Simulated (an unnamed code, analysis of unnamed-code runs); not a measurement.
# Where H_i (bond centre, by N) puts its levels in the gap of GaN (F-43m)

Charge states of H_i (bond centre, by N) in GaN (F-43m), set against the band edges. Model: a cell of 54 host atoms with 1 H put in.

Method: place-levels on PBE runs: charge-transition levels and formation energies with image-charge correction and potential alignment at the atomic sites; PAW set soft_1, in the unnamed code.

## 1. Set-up

The cell holds 55 atoms: 27 Ga, 27 N and 1 H. Cell: a = 9.650 Å, b = 9.650 Å, c = 9.650 Å, α = 60.0°, β = 60.0°, γ = 60.0°. It derives from GaN (space group F-43m). Nearest the centre at fractional (0.375, 0.542, 0.375): H55 at 0.00 Å, Ga33 at 0.98 Å, N28 at 0.98 Å, N34 at 2.48 Å, N16 at 2.48 Å, N32 at 2.48 Å, Ga29 at 2.48 Å, Ga45 at 2.48 Å.

As a file:

```xyz
55
Lattice="0.0000 6.8233 6.8233 6.8233 0.0000 6.8233 6.8233 6.8233 0.0000" Properties=species:S:1:pos:R:3 pbc="T T T"
Ga    0.0000    0.0000    0.0000
N     1.1372    1.1372    1.1372
Ga    2.2744    2.2744    0.0000
N     3.4116    3.4116    1.1372
Ga    4.5488    4.5488    0.0000
N     5.6861    5.6861    1.1372
Ga    2.2744    0.0000    2.2744
N     3.4116    1.1372    3.4116
Ga    4.5488    2.2744    2.2744
N     5.6861    3.4116    3.4116
Ga    6.8233    4.5488    2.2744
N     7.9605    5.6861    3.4116
Ga    4.5488    0.0000    4.5488
N     5.6861    1.1372    5.6861
Ga    6.8233    2.2744    4.5488
N     7.9605    3.4116    5.6861
Ga    9.0977    4.5488    4.5488
N    10.2349    5.6861    5.6861
Ga    0.0000    2.2744    2.2744
N     1.1372    3.4116    3.4116
Ga    2.2744    4.5488    2.2744
N     3.4116    5.6861    3.4116
Ga    4.5488    6.8233    2.2744
N     5.6861    7.9605    3.4116
Ga    2.2744    2.2744    4.5488
N     3.4116    3.4116    5.6861
Ga    4.5488    4.5488    4.5488
N     5.6861    5.6861    5.6861
Ga    6.8233    6.8233    4.5488
N     7.9605    7.9605    5.6861
Ga    4.5488    2.2744    6.8233
N     5.6861    3.4116    7.9605
Ga    6.8233    4.5488    6.8233
N     7.9605    5.6861    7.9605
Ga    9.0977    6.8233    6.8233
N    10.2349    7.9605    7.9605
Ga    0.0000    4.5488    4.5488
N     1.1372    5.6861    5.6861
Ga    2.2744    6.8233    4.5488
N     3.4116    7.9605    5.6861
Ga    4.5488    9.0977    4.5488
N     5.6861   10.2349    5.6861
Ga    2.2744    4.5488    6.8233
N     3.4116    5.6861    7.9605
Ga    4.5488    6.8233    6.8233
N     5.6861    7.9605    7.9605
Ga    6.8233    9.0977    6.8233
N     7.9605   10.2349    7.9605
Ga    4.5488    4.5488    9.0977
N     5.6861    5.6861   10.2349
Ga    6.8233    6.8233    9.0977
N     7.9605    7.9605   10.2349
Ga    9.0977    9.0977    9.0977
N    10.2349   10.2349   10.2349
H     6.2547    5.1174    6.2547
```

Known beforehand: the electronic dielectric constant, 6.00, and the static one, 10.56, computed on the host (DFPT, PBEsol, on the r2SCAN cell), and a cell off the functional's own equilibrium shifts the ionic part.

The cell's shortest repeat is 9.6 Å.

## 2. Charge states

Levels follow from differences of total energies between charge states, each relaxed by itself.

Random displacements of about 0.05 Å break the site symmetry at the start, so that the relaxation can reach a distorted minimum if there is one. Forces are taken at the zone centre alone. The cell holds 1 electron fewer than the neutral one, with a uniform background that keeps it neutral on the whole.

The sampling was tested on the host first: at the k-points planned (1x1x1 Gamma-centred) its energy lies 0.147 eV an atom from the dense-mesh value, so the final energies take a denser sampling.

One of the inputs; charge, spin and start change from state to state.

qp1.relax_smeared/input.yaml

```yaml
crystal:
  lattice:
    - [0.0, 2.27442012, 2.27442012]
    - [2.27442012, 0.0, 2.27442012]
    - [2.27442012, 2.27442012, 0.0]
  atoms:
    - { symbol: Ga, position: [0.0, 0.0, 0.0] }
    - { symbol: "N", position: [0.25, 0.25, 0.25] }
  supercell: [3, 3, 3]
  defects: [{ interstitial: { symbol: H, position: [0.375, 0.541667, 0.375] } }]
total_charge: 1
basis:
  ecutwfc: 420
  xc_grid: 2
hamiltonian:
  xc: pbe
  pseudopotentials: { kind: paw, paw: { folder: soft_1 } }
kpoints:
  mp_grid: { grid: [1, 1, 1] }
scf:
  occupations: { method: fermi_dirac, width: 0.01 }
  max_iter: 80
output:
  forces: true
  charged_corrections: { epsilon: 6.0, static_epsilon: 10.56 }
relax:
  f_tol: 0.01
  max_steps: 80
  random_displacement: { amplitude: 0.05, seed: 4796 }
checkpoint:
  write: "../qp1.relax_smeared.run"
  compress: false
  write_wavefunctions: true
  write_every: 100000
```

Started as:

```sh
> dft run input.yaml --threads 4 --pin off --max-ram 7536MiB --backend cpu --events-out ev --progress --plain --runs-dir out
```

Defect states can disperse in a cell of this size, so the energy is taken again at a 2×2×2 shifted mesh, on the relaxed structure.

The run of this state that the levels use, under PBE:

qp1.point/input.yaml

```yaml
crystal:
  checkpoint: "../qp1.relax_smeared.run"
  host: checkpoint
total_charge: 1
basis:
  ecutwfc: 420
  xc_grid: 2
hamiltonian:
  xc: pbe
  pseudopotentials: { kind: paw, paw: { folder: soft_1 } }
kpoints:
  mp_grid: { grid: [2, 2, 2], shift: [0.5, 0.5, 0.5] }
scf:
  occupations: { method: fermi_dirac, width: 0.01 }
  max_iter: 80
output:
  forces: true
  eigenvalues: true
  charged_corrections:
    epsilon: 6.0
    static_epsilon: 10.56
    defect_position: [0.375, 0.541667, 0.375]
  eigenstates: { localisation: true }
  populations: true
  band_densities: [{ bands: [v1, v1] }, { bands: [c1, c1] }]
  write_density: true
  write_potential: true
  volumetric_format: npy
checkpoint:
  read: "../qp1.relax_smeared.run"
  write: "../qp1.point.run"
  compress: false
  write_wavefunctions: false
  write_every: 100000
```

Relaxations under PBE at the zone centre alone; times on 4 threads of Arm Neoverse V1, shared host:

| charge | moment (μB) | occupations | outcome | steps | largest displacement against the far atoms (Å) | time |
| --- | --- | --- | --- | --- | --- | --- |
| 0 | 1 | fermi-dirac | converged | 15 | 0.51 | 3.5 min |
| +1 | 0 | fermi-dirac | converged | 23 | 0.63 | 3.1 min |

Single points under PBE at a 2×2×2 shifted mesh; times on 4 threads of Arm Neoverse V1, shared host:

| charge | moment (μB) | occupations | outcome | time |
| --- | --- | --- | --- | --- |
| 0 | 1 | fermi-dirac | converged | 3.1 min |
| +1 | 0 | fermi-dirac | converged | 96 s |

Distances (Å) from H55 to the nearest atoms after relaxation with PBE:

| charge | moment (μB) | 1. | 2. | 3. | 4. | 5. | 6. |
| --- | --- | --- | --- | --- | --- | --- | --- |
| 0 | 1 | N 1.01 | Ga 1.86 | Ga 2.27 | Ga 2.27 | N 2.45 | Ga 2.65 |
| +1 | 0 | N 1.02 | Ga 1.87 | Ga 2.25 | Ga 2.25 | N 2.36 | Ga 2.75 |

## 3. Placing the levels, PBE

A charged cell interacts with its images and the background, and its potential has another zero than the host's. place-levels removes the first by a point-charge model, screened by the static dielectric constant since the ions have relaxed around the charge, and the second by comparing potentials at atoms far from the defect.

The host is a run of the defect-free crystal in the same cutoffs, grids and k-points, so that basis and sampling errors cancel in part in the differences. The host is run in a cell of 2 atoms on a matching mesh. Its band edges are searched through the zone by a band path, so the gap is smaller than, or equal to, that on the mesh. Chemical potentials are energies per atom of H (H2 molecule), run with the same functional and cutoff.

levels.point.yaml

```yaml
host:
  run: host.point.run
states: [q0_M1.point.run, qp1.point.run]
geometry_from:
  q0_M1.point.run: q0_M1.relax_smeared.run
  qp1.point.run: qp1.relax_smeared.run
chemical_potentials:
  H:
    energy: -15.871965
    dataset: "<sha256 of the dataset>"
epsilon: 6.0
static_epsilon: 10.56
vertical:
  - { from: qp1.point.run, to: qp1.point_neutral.run }
```

Started as:

```sh
> dft place-levels levels.point.yaml -- --threads 4 --pin off --max-ram 7536MiB
```

Numbers of over 12 decimals in the logs are rounded to 6 here.

Output:

```text
[... repeated set-up lines and file paths are left out, and long positions are rounded to six places ...]
(+1/0) 1.554 eV above the valence edge (+2.642 eV without the band-filling correction), in the conduction band
formation energy of charge +1: +0.216 eV with the Fermi level at the valence edge
formation energy of charge 0: +1.769 eV with the Fermi level at the valence edge
vertical +1 to 0: no energy, since no alignment is typed
  the change from vertical[0].from (qp1.point.run) to vertical[0].to (qp1.point_neutral.run): by its potential at epsilon 6 it stands at 0.295 0.736 0.326, with an rms radius of about 4.5 Å (2.6 2.6 2.6 Å across the planes of the cell's vectors); [...]
  edges by pbe, gap 1.541 eV; the host is sampled to repeats of 19.30 Å
  the defect's cells are sampled to repeats of 19.30 Å, like sampling
  charge +1: -112558.5343 eV with its correction of +0.255 eV, at epsilon 10.56, aligned at sites: +0.0257 eV, mean over 16 atomic sites at or beyond 4.82 Å from the defect at [0.3750, 0.5417, 0.3750], with +0.000000 for the charge's moments and without [...]
  charge 0: +0.000 eV for its dipole among its images, +0.000 omitted
  of states[1] (qp1.point.run): it parts from the run at its places by a charge that spreads by about 2.6 Å along one vector (1.4 Å or more is wide), by its potential at epsilon 6, taken for that of held ions (one typed too small widens it), where the cell [...]
  of states[0] (q0_M1.point.run): a band-filling correction moves a carrier to the host's band edge, which changes its energy by -1.088 eV; its displacements don't fall off away from the defect: farther atoms stand 0.014 Å off the host's places. [...]
  of vertical[0].from (qp1.point.run): its displacements don't fall off away from the defect: farther atoms stand 0.013 Å off the host's places. [...]
  of vertical[0].to (qp1.point_neutral.run): its displacements don't fall off away from the defect: farther atoms stand 0.013 Å off the host's places. [...]
```

Run time: 0.22 s. Hardware: 4 threads of Arm Neoverse V1, shared host.

Levels between the charges placed, in eV above the valence top:

|  | gap (eV) | (+1/0) |
| --- | --- | --- |
| PBE | 1.54 | 1.55 |

Corrections by state:

| charge | moment (μB) | image terms and alignment (eV) | band filling (eV) | ε used | over the lowest of its charge, as the program ranks them, band filling apart (eV) |
| --- | --- | --- | --- | --- | --- |
| +1 | 0.0 | 0.255 | - | 10.56 | 0.000 |
| 0 | 1.0 | 0.000 | -1.088 | - | 0.000 |

The charged structures listed were also run neutral, and place-levels reads from each pair, by the potential or the spins, how wide the charge is by which they differ; that can be the carrier of either run.

| charge | rms radius (Å) | spread where it is widest against the cell (Å) | wide from (Å) | reading |
| --- | --- | --- | --- | --- |
| +1 | 4.5 | 2.65 | 1.36 | wide |

The neutral runs of these pairs need not share the spin of the lowest neutral state, and very wide values only mean spread over the cell.

From the program's caveats on the states, each cut to its opening words:

- charge +1: it parts from the run at its places by a charge that spreads by about 2.6 Å along one vector (1.4 Å or more is wide), by its potential at epsilon 6, taken for [...]
- charge +1: its displacements don't fall off away from the defect: farther atoms stand 0.013 Å off the host's places
- charge 0 (1 μB): a band-filling correction moves a carrier to the host's band edge, which changes its energy by -1.088 eV
- charge 0 (1 μB): its displacements don't fall off away from the defect: farther atoms stand 0.014 Å off the host's places
- charge 0 (1 μB): its moments are held at its close (magnetization.spin_locking), by a field of 0.451 eV a Bohr magneton, and its energy and levels are of the state that this [...]

The host's formation energy from the elements is -0.436 eV per atom; it sets how far the chemical potentials can move.

Formation energies (eV), Ga-rich (Δμ(Ga) = 0.00 eV, Δμ(N) = -0.87 eV, Δμ(H) = 0.00 eV):

| charge | Fermi level at the valence top | at the conduction bottom |
| --- | --- | --- |
| +1 | 0.22 | 1.76 |
| 0 | 1.77 | 1.77 |

Formation energies (eV), N-rich (Δμ(N) = 0.00 eV, Δμ(Ga) = -0.87 eV, Δμ(H) = 0.00 eV):

| charge | Fermi level at the valence top | at the conduction bottom |
| --- | --- | --- |
| +1 | 0.22 | 1.76 |
| 0 | 1.77 | 1.77 |

## 4. Results

| Quantity | Value |
| --- | --- |
| gap of the host | 1.54 eV (PBE) |
| level (plus 1/0) | 1.55 eV above the valence top, past the conduction bottom (2.64 eV above the valence top without the band-filling term) |
| lowest of the charges placed, just above the valence top (0.02 eV) | +1 |
| lowest of the charges placed, just below the conduction bottom (0.02 eV) | +1 |
| lowest formation energy at mid-gap of the charges run, Ga-rich | 0.99 eV |
| lowest formation energy at mid-gap of the charges run, N-rich | 0.99 eV |

Of the charges placed (0 and +1), +1 is the lowest from 0.02 eV above the valence top to 0.02 eV below the conduction bottom, a gap of 1.54 eV. Charges above +1 and below 0 were not placed, so these runs say nothing of levels that involve them. States placed: +1 at 0 μB; 0 at 1 μB. Other spin states or structures, where not listed, weren't placed. The program finds carriers beyond a band edge of the host and adds a band-filling term at charge 0 (-1.09 eV); steps to such a charge show no bound level, and a defect level inside a band would be read the same way. H is taken at its element; compounds, which aren't counted here, bound the chemical potentials and would shift these formation energies. Keep in mind: PBE makes the gap too small and tends to spread out bound carriers; where a gas molecule sets a chemical potential or the host's formation energy, its binding is uncorrected; force components of up to 0.29 eV/Å remain in a run at the final settings.

[Logs are printed without paths, hosts, clocks, repeated set-up lines and the standing remarks that a program may print on its own settings, such as how far it seeks lower states.]

[Hosts, paths, dates, database ids (printed as entryN), source tags and the programs' standing remarks are cut or masked in the printed files.]

[Where a table of states has a column of steps, it counts the stored structures, which are thinned; the runs took as many ionic steps or more.]

[A defect's name tells the site on which it was built; relaxed atoms can leave that site.]

[For some hosts the program warned that the k-mesh of the response run may be too coarse for force constants and the static dielectric constant; such warnings are not shown here.]
